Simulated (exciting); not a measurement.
# TiO2 (Rutile): the Ti L₂,₃ edge from the Bethe–Salpeter equation

How far do the exchange and direct terms reshape the Ti L₂,₃ edge of TiO2 (Rutile)?

Calculated with exciting sodium; X-ray absorption, core-level Bethe-Salpeter equation, exchange and statically screened direct term, Tamm-Dancoff, all-electron LAPW+lo LDA, spinor conduction states.

**1. The structure**

It takes space group P4_2/mnm (No. 136, tetragonal). Conventional cell: a = 4.592 Å, b = 4.592 Å, c = 2.957 Å, α = 90.00°, β = 90.00°, γ = 90.00°. Nearest to Ti lie 6 O at 1.95 to 1.98 Å. Nearest to O lie 3 Ti at 1.95 to 1.98 Å. Farther neighbours and most contacts between anions are not listed.

As a file:

```
Ti O
1.0
     4.59220    0.00000    0.00000
     0.00000    4.59220    0.00000
     0.00000    0.00000    2.95740
Ti O
2 4
Direct
  0.50000 0.50000 0.50000
  0.00000 0.00000 0.00000
  0.80496 0.19504 0.50000
  0.69504 0.69504 0.00000
  0.19504 0.80496 0.50000
  0.30496 0.30496 0.00000
```

Differences between curves are given as r.m.s. difference over r.m.s. height.

**2. The self-consistent potential**

The species files are the program's own, with muffin-tin radii set in the input.

File input.xml:

```
<input>
  <title>TiO2</title>
  <structure speciespath="." autormt="false" epslat="1.0e-5">
    <crystal>
      <basevect>8.6780003079 0.0000000000 0.0000000000</basevect>
      <basevect>0.0000000000 8.6780003079 0.0000000000</basevect>
      <basevect>0.0000000000 0.0000000000 5.5886760399</basevect>
    </crystal>
    <species speciesfile="Ti.xml" rmt="2.069">
      <atom coord="0.5000000000 0.5000000000 0.5000000000"/>
      <atom coord="0.0000000000 0.0000000000 0.0000000000"/>
    </species>
    <species speciesfile="O.xml" rmt="1.500">
      <atom coord="0.8049600000 0.1950400000 0.5000000000"/>
      <atom coord="0.6950400000 0.6950400000 0.0000000000"/>
      <atom coord="0.1950400000 0.8049600000 0.5000000000"/>
      <atom coord="0.3049600000 0.3049600000 0.0000000000"/>
    </species>
  </structure>
  <groundstate do="fromscratch" xctype="LDA_PW" ngridk="4 4 4" rgkmax="7" gmaxvr="15" nempty="8" swidth="0.001" maxscl="100" epsengy="1e-5">
    <spin spinorb="true"/>
  </groundstate>
</input>
```

Run with:

```
$ OMP_NUM_THREADS=1 mpirun -n 4 exciting
```

Log:

```text
EXCITING SODIUM started
********************************************************************************
* Ground-state run starting from atomic densities                              *
********************************************************************************
+ Starting initialization                                                      +
 Lattice vectors (cartesian) :
      8.6780003079      0.0000000000      0.0000000000
      0.0000000000      8.6780003079      0.0000000000
      0.0000000000      0.0000000000      5.5886760399
 Reciprocal lattice vectors (cartesian) :
      0.7240360779      0.0000000000      0.0000000000
      0.0000000000      0.7240360779      0.0000000000
      0.0000000000      0.0000000000      1.1242708044
 Unit cell volume                           :     420.8702790566
 Brillouin zone volume                      :       0.5893745075
 Species :    1 (Ti)
     parameters loaded from                 :    Ti.xml
     name                                   :    titanium
     nuclear charge                         :     -22.00000000
     electronic charge                      :      22.00000000
     atomic mass                            :   87256.20311000
     muffin-tin radius                      :       2.06900000
     # of radial points in muffin-tin       :     350
     atomic positions (lattice) :
       1 :   0.00000000  0.00000000  0.00000000
       2 :   0.50000000  0.50000000  0.50000000
 Species :    2 (O)
     parameters loaded from                 :    O.xml
     name                                   :    oxygen
     nuclear charge                         :      -8.00000000
     electronic charge                      :       8.00000000
     atomic mass                            :   29165.12203000
     muffin-tin radius                      :       1.50000000
     # of radial points in muffin-tin       :     250
     atomic positions (lattice) :
       1 :   0.30496000  0.69504000  0.00000000
       2 :   0.19504000  0.19504000  0.50000000
       3 :   0.69504000  0.30496000  0.00000000
       4 :   0.80496000  0.80496000  0.50000000
 Total number of atoms per unit cell        :       6
 Spin treatment                             :    spin-polarised
 Spin-orbit coupling is included
 Global magnetic field (cartesian) :        0.00000000   0.00000000   0.00000000
 non-collinear magnetisation
 Number of Bravais lattice symmetries       :      16
 Number of crystal symmetries               :      16
 k-point grid                               :       4    4    4
 Total number of k-points                   :      18
 k-point set is reduced with crystal symmetries
 R^MT_min * |G+k|_max (rgkmax)              :       7.00000000
 Species with R^MT_min                      :       2 (O)
 Maximum |G+k| for APW functions            :       4.66666667
 Maximum |G| for potential and density      :      15.00000000
 G-vector grid sizes                        :      45    45    27
 Total number of G-vectors                  :   24043
 Maximum angular momentum used for
     APW functions                          :       8
     computing H and O matrix elements      :       8
     potential and density                  :       8
     inner part of muffin-tin               :       2
 Total nuclear charge                       :     -76.00000000
 Total electronic charge                    :      76.00000000
 Total core charge                          :      28.00000000
 Total valence charge                       :      48.00000000
 Number of empty states                     :       8
 Total number of valence states             :      66
 Maximum Hamiltonian size                   :     778
 Maximum number of plane-waves              :     736
 Total number of local-orbitals             :      42
 Exchange-correlation type                  :       3
     Perdew-Wang, Phys. Rev. B 45, 13244 (1992)
 Smearing scheme                            :    Gaussian
 Smearing width                             :       0.00100000
 Using multisecant Broyden potential mixing
+ Ending initialization                                                        +
********************************************************************************
* Groundstate module started                                                   *
********************************************************************************
 Output level for this task is set to normal
+ Self-consistent loop started                                                 +
 Density and potential initialised from atomic data
+ SCF iteration number :    1                                                  +
 Total energy                               :     -1997.75261386
 _______________________________________________________________
 Fermi energy                               :         0.10082242
 Kinetic energy                             :      2023.69100408
 Coulomb energy                             :     -3907.87306584
 Exchange energy                            :      -107.67268273
 Correlation energy                         :        -5.89786938
 No external B-field energy in total energy
 DOS at Fermi energy (states/Ha/cell)       :         0.00000000
 Electron charges :
     core                                   :        28.00000000
     core leakage                           :         0.00000166
     valence                                :        48.00000000
     interstitial                           :         8.44066173
     charge in muffin-tin spheres :
                  atom     1    Ti          :        18.81111797
                  atom     2    Ti          :        18.81111797
                  atom     3     O          :         7.48427558
                  atom     4     O          :         7.48427558
                  atom     5     O          :         7.48427558
                  atom     6     O          :         7.48427558
     total charge in muffin-tins            :        67.55933827
     total charge                           :        76.00000000
 Moments :
     interstitial                 :    -0.00000000     0.00000000    -0.00000000
     moment in muffin-tin spheres :
         atom     1    Ti         :     0.00000000     0.00000000     0.00000000
         atom     2    Ti         :     0.00000000     0.00000000     0.00000000
         atom     3     O         :     0.00000000     0.00000000    -0.00000000
         atom     4     O         :    -0.00000000     0.00000000     0.00000000
         atom     5     O         :    -0.00000000    -0.00000000    -0.00000000
         atom     6     O         :     0.00000000    -0.00000000    -0.00000000
     total moment in muffin-tins  :    -0.00000000    -0.00000000    -0.00000000
     total moment                 :    -0.00000000    -0.00000000    -0.00000000
 Estimated fundamental gap                  :         0.21613226
        valence-band maximum at    1      0.0000  0.0000  0.0000
     conduction-band minimum at    1      0.0000  0.0000  0.0000
[... further iterations ...]
| Convergence targets achieved. Performing final SCF iteration                 +
 Total energy                               :     -2003.65749666
 _______________________________________________________________
 Fermi energy                               :         0.19993589
 Kinetic energy                             :      2017.36319674
 Coulomb energy                             :     -3908.07497342
 Exchange energy                            :      -107.07550628
 Correlation energy                         :        -5.87021370
 No external B-field energy in total energy
 DOS at Fermi energy (states/Ha/cell)       :         0.00000000
 Electron charges :
     core                                   :        28.00000000
     core leakage                           :         0.00000170
     valence                                :        48.00000000
     interstitial                           :         9.29585236
     charge in muffin-tin spheres :
                  atom     1    Ti          :        19.62050199
                  atom     2    Ti          :        19.62050199
                  atom     3     O          :         6.86578592
                  atom     4     O          :         6.86578592
                  atom     5     O          :         6.86578592
                  atom     6     O          :         6.86578592
     total charge in muffin-tins            :        66.70414764
     total charge                           :        76.00000000
 Moments :
     interstitial                 :    -0.00000000     0.00000000    -0.00000000
     moment in muffin-tin spheres :
         atom     1    Ti         :     0.00000000     0.00000000     0.00000000
         atom     2    Ti         :     0.00000000     0.00000000     0.00000000
         atom     3     O         :    -0.00000000     0.00000000    -0.00000000
         atom     4     O         :     0.00000000     0.00000000     0.00000000
         atom     5     O         :     0.00000000     0.00000000    -0.00000000
         atom     6     O         :     0.00000000     0.00000000    -0.00000000
     total moment in muffin-tins  :     0.00000000     0.00000000    -0.00000000
     total moment                 :    -0.00000000     0.00000000    -0.00000000
 Estimated fundamental gap                  :         0.06599669
        valence-band maximum at    1      0.0000  0.0000  0.0000
     conduction-band minimum at    1      0.0000  0.0000  0.0000
+ Self-consistent loop stopped                                                 +
 STATE.OUT is written
********************************************************************************
* Groundstate module stopped                                                   *
********************************************************************************
 Total time spent (seconds)                 :       116.21
- CAUTION! Warnings have been written in file WARNING.OUT !                    -
| EXCITING SODIUM stopped                                                      =
```

The job ended after 1.9 min (4 MPI ranks of Arm Neoverse V2, shared host).

The warnings file holds hints only, no warning.

The mesh shows a gap of 1.80 eV. Core levels (Dirac, from the valence top):

| atom | level | energy (eV) |
| --- | --- | --- |
| Ti | 1s1/2 | -4849.2 |
| Ti | 2s1/2 | -530.0 |
| Ti | 2p1/2 | -442.3 |
| Ti | 2p3/2 | -436.5 |
| O | 1s1/2 | -500.6 |

**3. A richer basis for the empty states**

Each species file gets more local orbitals, built from u and its energy derivative at 0.15 Ha and u at 0.9 Ha.

input.xml is that of step 2.

File SPECIES.xml, added lines:

```
<lo l="L">  <!-- L = 0, 1, 2 -->
  <wf matchingOrder="0" trialEnergy="0.1500" searchE="false"/>
  <wf matchingOrder="1" trialEnergy="0.1500" searchE="false"/>
  <wf matchingOrder="0" trialEnergy="0.9000" searchE="false"/>
</lo>
```

Run with:

```
$ OMP_NUM_THREADS=1 mpirun -n 4 exciting
```

Log:

```text
EXCITING SODIUM started
********************************************************************************
* Ground-state run starting from atomic densities                              *
********************************************************************************
+ Starting initialization                                                      +
[... lattice and species ...]
 Spin treatment                             :    spin-polarised
 Spin-orbit coupling is included
[...]
+ Self-consistent loop stopped                                                 +
 STATE.OUT is written
********************************************************************************
* Groundstate module stopped                                                   *
********************************************************************************
 Total time spent (seconds)                 :       137.82
- CAUTION! Warnings have been written in file WARNING.OUT !                    -
| EXCITING SODIUM stopped                                                      =
[key lines of the parts left out:]
Total energy                               :     -2003.66018160
Fermi energy                               :         0.20054419
```

The job ended after 2.3 min (4 MPI ranks).

Against the first ground state the total energy moves by -12 meV an atom and the gap by 0.00 eV.

(Continued in part 2 of 3.)

[Banner, clock and machine lines of the logs are left out without a mark of their own.]

[Logs are printed without paths, hosts, clocks, repeated set-up lines and the standing remarks that a program may print on its own settings, such as how far it seeks lower states.]

[Hosts, paths, dates, database ids (printed as entryN), source tags and the programs' standing remarks are cut or masked in the printed files.]
